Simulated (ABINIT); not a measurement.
# Cs (Im-3m): phonons and their coupling to the electrons, part 5 of 5

Aim: phonons of metallic Cs (Im-3m) and how strongly they couple to the electrons.

ABINIT 10.8.3; DFT PBE, scalar-relativistic, plane waves, PseudoDojo norm-conserving pseudopotentials.

So far, electron-phonon coupling constant: step 10 (coupling on the Fermi surface) 0.151. Also logarithmic mean frequency weighted by the coupling (K): step 10 29.4. The relaxed cell has a = 6.163 Å (conventional setting).

### 11. Electron-phonon sums

The same sum with Gaussians of 0.14 eV shows how far λ hangs on the way of summing.

eph.abi reads:

```
# electron-phonon driver
optdriver 7
eph_task 1
getwfk_filepath "nscfo_WFK"
getddb_filepath "all_DDB"
getdvdb_filepath "all_DVDB"
ddb_ngqpt 4 4 4
eph_intmeth 1
eph_fsmear 0.005
eph_fsewin 0.15
symdynmat 0
dipdip 0
dipquad 0
quadquad 0
ph_ngqpt 12 12 12
ph_nqshift 1
ph_qshift 0.0 0.0 0.0
ph_intmeth 1
ph_smear 3.0 meV
ph_ndivsm 8
ph_nqpath 6
ph_qpath 
    0.0 0.0 0.0
    0.5 -0.5 0.5
    0.0 0.0 0.5
    0.0 0.0 0.0
    0.25 0.25 0.25
    0.5 -0.5 0.5
prtphdos 0

# basis, mesh and filling
ecut 19.0
ngkpt 24 24 24
nshiftk 1
shiftk 0.0 0.0 0.0
istwfk *1
occopt 7
tsmear 0.01
nband 10
nstep 100
diemac 1000000.0
prtebands 0
prtgsr 0

# cell and atoms
acell 3*1.0 Angstrom
rprim 
    -3.081617079 3.081617079 3.081617079
    3.081617079 -3.081617079 3.081617079
    3.081617079 3.081617079 -3.081617079
ntypat 1
znucl 55
natom 1
typat 1
xred 
    0.0 0.0 0.0
pp_dirpath "./pseudo"
pseudos "Cs.upf"
```

The run is started by

```sh
OMP_NUM_THREADS=1 mpirun -n 4 abinit eph.abi > eph.log
```

eph.abo, the main output file:

```text
[banners, grids, parts of the stress and lines that vanish by symmetry left out]
- input  file    -> eph.abi
- output file    -> eph.abo
- root for input  files -> ephi
- root for output files -> epho

 Symmetries : space group Im -3 m (#229); Bravais cI (body-center cubic)
================================================================================
 Values of the parameters that define the memory need of the present run
     intxc =       0    ionmov =       0      iscf =       7    lmnmax =       8
     lnmax =       8     mgfft =      40  mpssoang =       4    mqgrid =    3001
     natom =       1  nloc_mem =       1    nspden =       1   nspinor =       1
    nsppol =       1      nsym =      48    n1xccc =    2501    ntypat =       1
    occopt =       7   xclevel =       2
-    mband =          10        mffmem =           1         mkmem =         104
       mpw =        3174          nfft =       64000          nkpt =         413
================================================================================
================================================================================

--------------------------------------------------------------------------------
------------- Echo of variables that govern the present computation ------------
--------------------------------------------------------------------------------
-
- outvars: echo of selected default values
-   iomode0 =  0 , fftalg0 =312 , wfoptalg0 =  0
-
- outvars: echo of global parameters not present in the input file
-  max_nthreads =    1
-
 -outvars: echo values of preprocessed input variables --------
            acell      1.8897261259E+00  1.8897261259E+00  1.8897261259E+00 Bohr
              amu      1.32905430E+02
        ddb_ngqpt        4    4    4
           dipdip           0
          dipquad           0
             ecut      1.90000000E+01 Hartree
       eph_fsewin      1.50000000E-01 Hartree
       eph_fsmear      5.00000000E-03 Hartree
      eph_intmeth           1
-          fftalg         312
           istwfk        1    0    0    0    0    0    0    0    0    0
                         0    0    1    0    0    0    0    0    0    0
                         0    0    0    0    0    0    0    0    0    0
                         0    0    0    0    0    0    0    0    0    0
                         0    0    0    0    0    0    0    0    0    0
                       outvar_i_n : Printing only first  50 k-points.
              ixc     -101130
              kpt      0.00000000E+00  0.00000000E+00  0.00000000E+00
                       4.16666667E-02  0.00000000E+00  0.00000000E+00
                       8.33333333E-02  0.00000000E+00  0.00000000E+00
                       1.25000000E-01  0.00000000E+00  0.00000000E+00
                       [...]
                       outvar_i_n : Printing only first  50 k-points.
         kptrlatt       24    0    0      0   24    0      0    0   24
          kptrlen      2.42074704E+02
P           mkmem         104
            natom           1
            nband          10
            ngfft          40      40      40
             nkpt         413
            nstep         100
             nsym          48
           ntypat           1
              occ      2.000000  2.000000  2.000000  2.000000  1.000000  0.000000
                       0.000000  0.000000  0.000000  0.000000
                       2.000000  2.000000  2.000000  2.000000  1.000000  0.000000
                       0.000000  0.000000  0.000000  0.000000
                       [...]
                       prtocc : prtvol=0, do not print more k-points.
           occopt           7
        optdriver           7
       ph_intmeth        1
        ph_ndivsm           8
         ph_ngqpt       12   12   12
        ph_nqpath           6
         ph_smear      1.10247967E-04 Hartree
        prtebands           0
           prtgsr           0
         prtphdos           0
         quadquad           0
            rprim     -3.0816170790E+00  3.0816170790E+00  3.0816170790E+00
                       3.0816170790E+00 -3.0816170790E+00  3.0816170790E+00
                       3.0816170790E+00  3.0816170790E+00 -3.0816170790E+00
          spgroup         229
        symdynmat        0
           symrel      1  0  0   0  1  0   0  0  1      -1  0  0   0 -1  0   0  0 -1
                      -1 -1 -1   0  0  1   0  1  0       1  1  1   0  0 -1   0 -1  0
                       0  1  0   1  0  0  -1 -1 -1       0 -1  0  -1  0  0   1  1  1
                       0  0  1  -1 -1 -1   1  0  0       0  0 -1   1  1  1  -1  0  0
                       [...]
            typat      1
              wtk        0.00007    0.00087    0.00087    0.00087    0.00087    0.00087
                         0.00087    0.00087    0.00087    0.00087    0.00087    0.00087
                         0.00043    0.00174    0.00347    0.00347    0.00347    0.00347
                         0.00347    0.00347    0.00347    0.00347    0.00347    0.00347
                       [...]
                       outvars : Printing only first  50 k-points.
            znucl       55.00000

================================================================================

 chkinp: Checking input parameters for consistency.

================================================================================
== DATASET  1 ==================================================================
-   mpi_nproc: 4, omp_nthreads: 1 (-1 if OMP is not activated)

--- !DatasetInfo
iteration_state: {dtset: 1, }
dimensions: {natom: 1, nkpt: 413, mband: 10, nsppol: 1, nspinor: 1, nspden: 1, mpw: 3174, }
cutoff_energies: {ecut:  19.0, pawecutdg:  -1.0, }
electrons: {nelect:   9.00000000E+00, charge:   0.00000000E+00, occopt:   7.00000000E+00, tsmear:   1.00000000E-02, }
meta: {optdriver: 7, eph_task: 1, }
...

 mkfilename: getwfk from: nscfo_WFK

 mkfilename: getddb from: all_DDB

 mkfilename: getdvdb from: all_DVDB

- Reading GS states from WFK file: nscfo_WFK
- Reading DDB from file: all_DDB
- Reading DVDB from file: all_DVDB

  ==== Info on the Cryst% object ====
 Real(R)+Recip(G) space primitive vectors, cartesian coordinates (Bohr,Bohr^-1):
 R(1)= -5.8234123  5.8234123  5.8234123  G(1)=  0.0000000  0.0858603  0.0858603
 R(2)=  5.8234123 -5.8234123  5.8234123  G(2)=  0.0858603  0.0000000  0.0858603
 R(3)=  5.8234123  5.8234123 -5.8234123  G(3)=  0.0858603  0.0858603  0.0000000
 Unit cell volume ucvol=  7.8993728E+02 bohr^3
 Angles (23,13,12)=  1.09471221E+02  1.09471221E+02  1.09471221E+02 degrees
 Time-reversal symmetry is present
 Reduced atomic positions [iatom, xred, symbol]:
    1)    0.0000000  0.0000000  0.0000000  Cs

 DDB file with 8 blocks has been read.
- Cannot find dielectric tensor and Born effective charges in DDB file: all_DDB
 Values initialized with zeros.
- Cannot find quadrupole tensor in DDB file: all_DDB
 Values initialized with zeros.
       Homogeneous q point set in the B.Z.
 Grid q points  :       64
  1)   0.00000000E+00  0.00000000E+00  0.00000000E+00
  2)   2.50000000E-01  0.00000000E+00  0.00000000E+00
  3)   5.00000000E-01  0.00000000E+00  0.00000000E+00
  4)  -2.50000000E-01  0.00000000E+00  0.00000000E+00
  5)   0.00000000E+00  2.50000000E-01  0.00000000E+00
  6)   2.50000000E-01  2.50000000E-01  0.00000000E+00
  7)   5.00000000E-01  2.50000000E-01  0.00000000E+00
  8)  -2.50000000E-01  2.50000000E-01  0.00000000E+00
  9)   0.00000000E+00  5.00000000E-01  0.00000000E+00
 10)   2.50000000E-01  5.00000000E-01  0.00000000E+00
 11)   5.00000000E-01  5.00000000E-01  0.00000000E+00
 12)  -2.50000000E-01  5.00000000E-01  0.00000000E+00
 13)   0.00000000E+00 -2.50000000E-01  0.00000000E+00
 14)   2.50000000E-01 -2.50000000E-01  0.00000000E+00
[...]
58)   2.50000000E-01  5.00000000E-01 -2.50000000E-01
 59)   5.00000000E-01  5.00000000E-01 -2.50000000E-01
 60)  -2.50000000E-01  5.00000000E-01 -2.50000000E-01
 61)   0.00000000E+00 -2.50000000E-01 -2.50000000E-01
 62)   2.50000000E-01 -2.50000000E-01 -2.50000000E-01
 63)   5.00000000E-01 -2.50000000E-01 -2.50000000E-01
 64)  -2.50000000E-01 -2.50000000E-01 -2.50000000E-01

 The interatomic forces have been obtained

--- Pseudopotential description ------------------------------------------------
- pspini: atom type   1  psp file is ./pseudo/Cs.upf

   2.05349721E+02                                ecore*ucvol(ha*bohr**3)
--------------------------------------------------------------------------------

 Linear tetrahedron method.
 Mesh step:  10.0 (meV) with npts: 3143
 From emin: -24.7 to emax:   6.7 (eV)
 Number of k-points in the IBZ: 413
 Fermi level:   1.38510768E+00 (eV)
 Total electron DOS at Fermi level in states/eV:   1.32819309E+00
 Total number of electrons at eF:    9.0

- Writing electron DOS to file: epho_EDOS

 ==== Fermi surface info ====
 FS integration done with gaussian method and broadening:  0.1 (meV)
 Total number of k-points in the full mesh: 13824
 For spin: 1
    Number of BZ k-points close to the Fermi surface: 13824 [100.0 %]
    Maximum number of bands crossing the Fermi level: 6
    min band: 5
    Max band: 10

 q-point =    0.000000E+00    0.000000E+00    0.000000E+00
 Mode number    Frequency (Ha)  Linewidth (Ha)  Lambda(q,n)
    1        0.000000E+00    0.000000E+00    0.000000E+00
    2        0.000000E+00    0.000000E+00    0.000000E+00
    3        0.000000E+00    0.000000E+00    0.000000E+00

 q-point =    2.500000E-01    0.000000E+00    0.000000E+00
 Mode number    Frequency (Ha)  Linewidth (Ha)  Lambda(q,n)
    1        2.433749E-05    2.479076E-08    3.686179E-01
    2        6.979080E-05    4.006170E-08    7.243881E-02
    3        1.097998E-04    1.407923E-07    1.028522E-01

 q-point =    5.000000E-01    0.000000E+00    0.000000E+00
 Mode number    Frequency (Ha)  Linewidth (Ha)  Lambda(q,n)
    1        3.278845E-05    4.648081E-08    3.807764E-01
    2        9.898761E-05    5.753225E-08    5.171159E-02
    3        1.593985E-04    1.327983E-07    4.603225E-02

 q-point =    2.500000E-01    2.500000E-01    0.000000E+00
 Mode number    Frequency (Ha)  Linewidth (Ha)  Lambda(q,n)
    1        6.103097E-05    4.309795E-08    1.019047E-01
    2        1.104552E-04    3.072870E-08    2.218249E-02
    3        1.452901E-04    1.022644E-07    4.266689E-02

 q-point =    2.500000E-01    2.500000E-01    2.500000E-01
 Mode number    Frequency (Ha)  Linewidth (Ha)  Lambda(q,n)
[...]
q-point =   -2.500000E-01    2.500000E-01    2.500000E-01
 Mode number    Frequency (Ha)  Linewidth (Ha)  Lambda(q,n)
[...]
3        1.102866E-04    1.089615E-07    7.889804E-02

 q-point =    5.000000E-01    5.000000E-01    2.500000E-01
 Mode number    Frequency (Ha)  Linewidth (Ha)  Lambda(q,n)
    1        1.030410E-04    2.564387E-08    2.127170E-02
    2        1.258694E-04    2.945167E-08    1.637223E-02
    3        1.532279E-04    7.511300E-08    2.817589E-02

 q-point =    5.000000E-01    5.000000E-01    5.000000E-01
 Mode number    Frequency (Ha)  Linewidth (Ha)  Lambda(q,n)
    1        1.487159E-04    2.232589E-08    8.890628E-03
    2        1.487159E-04    2.232589E-08    8.890628E-03
    3        1.487159E-04    2.232810E-08    8.891506E-03

 lambda=   0.2397

== END DATASET(S) ==============================================================
================================================================================

 -outvars: echo values of variables after computation
            acell      1.8897261259E+00  1.8897261259E+00  1.8897261259E+00 Bohr
           etotal      0.0000000000E+00
            fcart      0.0000000000E+00  0.0000000000E+00  0.0000000000E+00
           strten      0.0000000000E+00  0.0000000000E+00  0.0000000000E+00
================================================================================
```

Run time: 15 min. Hardware: 4 MPI ranks of Arm Neoverse V1, shared host; 60 min of CPU time.

Numbers from this step:

* electron-phonon coupling constant: 0.2397
* logarithmic mean frequency weighted by the coupling: 17.1 K

Couplings of single modes at the solved wavevectors; frequencies and widths converted from Hartree. Mode couplings:

| q (fractions) | mode | frequency (cm⁻¹) | lambda | linewidth (GHz) |
| --- | --- | --- | --- | --- |
| 0.25 0 0 | 1 | 5.3 | 0.3686 | 0.16 |
| 0.25 0 0 | 2 | 15.3 | 0.0724 | 0.26 |
| 0.25 0 0 | 3 | 24.1 | 0.1029 | 0.93 |
| 0.5 0 0 | 1 | 7.2 | 0.3808 | 0.31 |
| 0.5 0 0 | 2 | 21.7 | 0.0517 | 0.38 |
| 0.5 0 0 | 3 | 35 | 0.046 | 0.87 |
| 0.25 0.25 0 | 1 | 13.4 | 0.1019 | 0.28 |
| 0.25 0.25 0 | 2 | 24.2 | 0.0222 | 0.2 |
| 0.25 0.25 0 | 3 | 31.9 | 0.0427 | 0.67 |
| 0.25 0.25 0.25 | 1 | 26 | 0.0409 | 0.43 |
| 0.25 0.25 0.25 | 2 | 26 | 0.0409 | 0.43 |
| 0.25 0.25 0.25 | 3 | 26 | 0.0409 | 0.43 |
| -0.25 0.25 0.25 | 1 | 22.3 | 0.0336 | 0.26 |
| -0.25 0.25 0.25 | 2 | 22.3 | 0.0336 | 0.26 |
| -0.25 0.25 0.25 | 3 | 24.2 | 0.0789 | 0.72 |
| 0.5 0.5 0.25 | 1 | 22.6 | 0.0213 | 0.17 |
| 0.5 0.5 0.25 | 2 | 27.6 | 0.0164 | 0.19 |
| 0.5 0.5 0.25 | 3 | 33.6 | 0.0282 | 0.49 |
| 0.5 0.5 0.5 | 1 | 32.6 | 0.0089 | 0.15 |
| 0.5 0.5 0.5 | 2 | 32.6 | 0.0089 | 0.15 |
| 0.5 0.5 0.5 | 3 | 32.6 | 0.0089 | 0.15 |

ω_log is not in the output file: it is worked out here from the mode couplings with the weights of the stars. The run also writes an interpolated α²F; it is smeared by 3 meV, which distorts soft spectra, and is not used here.

λ sums to 0.24 on the q mesh, where the acoustic modes at Γ count as zero, against 0.15 by tetrahedra; the strongest single coupling, 0.38, is that of mode 1 at q = (0.5 0 0).

### 12. Coupling on the Fermi surface

The same sum with Gaussians of 0.27 eV shows how far λ hangs on the way of summing.

eph.abi: that of step 11 with these lines changed.

```diff
@@ -8,3 +8,3 @@
 eph_intmeth 1
-eph_fsmear 0.005
+eph_fsmear 0.01
 eph_fsewin 0.15
```

eph.abo, the main output file:

```text
[banners, grids, parts of the stress and lines that vanish by symmetry left out]
- input  file    -> eph.abi
- output file    -> eph.abo
- root for input  files -> ephi
[...]
Symmetries : space group Im -3 m (#229); Bravais cI (body-center cubic)
[...]
mpw =        3174          nfft =       64000          nkpt =         413
[...]
== DATASET  1 ==================================================================
[...]
cutoff_energies: {ecut:  19.0, pawecutdg:  -1.0, }
[...]
Total number of k-points in the full mesh: 13824
[...]
lambda=   0.1972
[...]
fcart      0.0000000000E+00  0.0000000000E+00  0.0000000000E+00
           strten      0.0000000000E+00  0.0000000000E+00  0.0000000000E+00
================================================================================

[key lines of the parts left out:]
Fermi level:   1.38510768E+00 (eV)
```

Run time: 15 min. Hardware: 4 MPI ranks; 61 min of CPU time.

This step gave:

```yaml
electron_phonon_coupling_constant: 0.1972
logarithmic_mean_frequency_weighted_by_the_coupling: 18 K
```

Couplings of single modes at the solved wavevectors; frequencies and widths converted from Hartree. Mode couplings:

```
  q (fractions)  mode  frequency (cm⁻¹)  lambda  linewidth (GHz)
       0.25 0 0     1               5.3  0.2899             0.13
       0.25 0 0     2              15.3  0.0491             0.18
       0.25 0 0     3              24.1  0.0843             0.76
        0.5 0 0     1               7.2  0.2874             0.23
        0.5 0 0     2              21.7  0.0335             0.25
        0.5 0 0     3                35  0.0448             0.85
    0.25 0.25 0     1              13.4  0.0778             0.22
    0.25 0.25 0     2              24.2  0.0256             0.23
    0.25 0.25 0     3              31.9  0.0418             0.66
 0.25 0.25 0.25     1                26  0.0374             0.39
 0.25 0.25 0.25     2                26  0.0374             0.39
 0.25 0.25 0.25     3                26  0.0374             0.39
-0.25 0.25 0.25     1              22.3  0.0285             0.22
-0.25 0.25 0.25     2              22.3  0.0285             0.22
-0.25 0.25 0.25     3              24.2  0.0686             0.62
   0.5 0.5 0.25     1              22.6  0.0267             0.21
   0.5 0.5 0.25     2              27.6  0.0178             0.21
   0.5 0.5 0.25     3              33.6  0.0259             0.45
    0.5 0.5 0.5     1              32.6  0.0118             0.19
    0.5 0.5 0.5     2              32.6  0.0118             0.19
    0.5 0.5 0.5     3              32.6  0.0118             0.19
```

ω_log is not in the output file: it is worked out here from the mode couplings with the weights of the stars. The run also writes an interpolated α²F; it is smeared by 3 meV, which distorts soft spectra, and is not used here.

λ sums to 0.20 on the q mesh, where the acoustic modes at Γ count as zero, against 0.15 by tetrahedra; the strongest single coupling, 0.29, is that of mode 1 at q = (0.25 0 0).

### 13. The ways of summing compared

On a dense enough mesh, tetrahedra and narrow Gaussians give the same coupling.

λ by way of summing:

| Fermi-surface sums | lambda (q mesh) | ω_log (K) | CPU time (s) |
| --- | --- | --- | --- |
| tetrahedra | 0.151 | 29.4 | 1075 |
| Gaussian 0.005 Ha | 0.2397 | 17.1 | 3626 |
| Gaussian 0.01 Ha | 0.1972 | 18 | 3632 |

On the q mesh λ spans 0.15 to 0.24, so the value hangs on the way of summing and is not settled.

### 14. Summary of results

* space group after relaxation: Im-3m
* volume per atom: 117.1 Å³
* q mesh: 4×4×4
* lowest mode on the q mesh (acoustic ones at the zone centre apart): 5.03 cm⁻¹
* zero-point energy per atom: 4.14 meV
* heat capacity at 300 K: 24.9 J/(mol atoms K)
* vibrational entropy at 300 K: 82.7 J/(mol atoms K)
* electron-phonon coupling constant: 0.151
* logarithmic mean frequency weighted by the coupling: 29.4 K
* density of states at the Fermi level: 1.33 states/eV/cell
* imaginary modes on the q mesh: none

In words: These meshes don't fix the electron-phonon coupling of Cs (Im-3m): λ on the q mesh runs from 0.15 to 0.24 with the way of summing, weak coupling throughout. Cs (Im-3m) is dynamically stable on the 4×4×4 mesh; its spectrum reaches 35 cm⁻¹. These are harmonic frequencies at zero temperature: anharmonic shifts and linewidths and thermal expansion are left out. Spin-orbit coupling is left out, which can matter for the heavy elements here. In a metal the frequencies hang on the k mesh and the smearing, most of all near Kohn anomalies.

[Host names and launcher messages were left out of these logs when they were recorded.]

[Logs are printed without paths, hosts, clocks, repeated set-up lines and the standing remarks that a program may print on its own settings, such as how far it seeks lower states.]

[Hosts, paths, dates, database ids (printed as entryN), source tags and the programs' standing remarks are cut or masked in the printed files.]
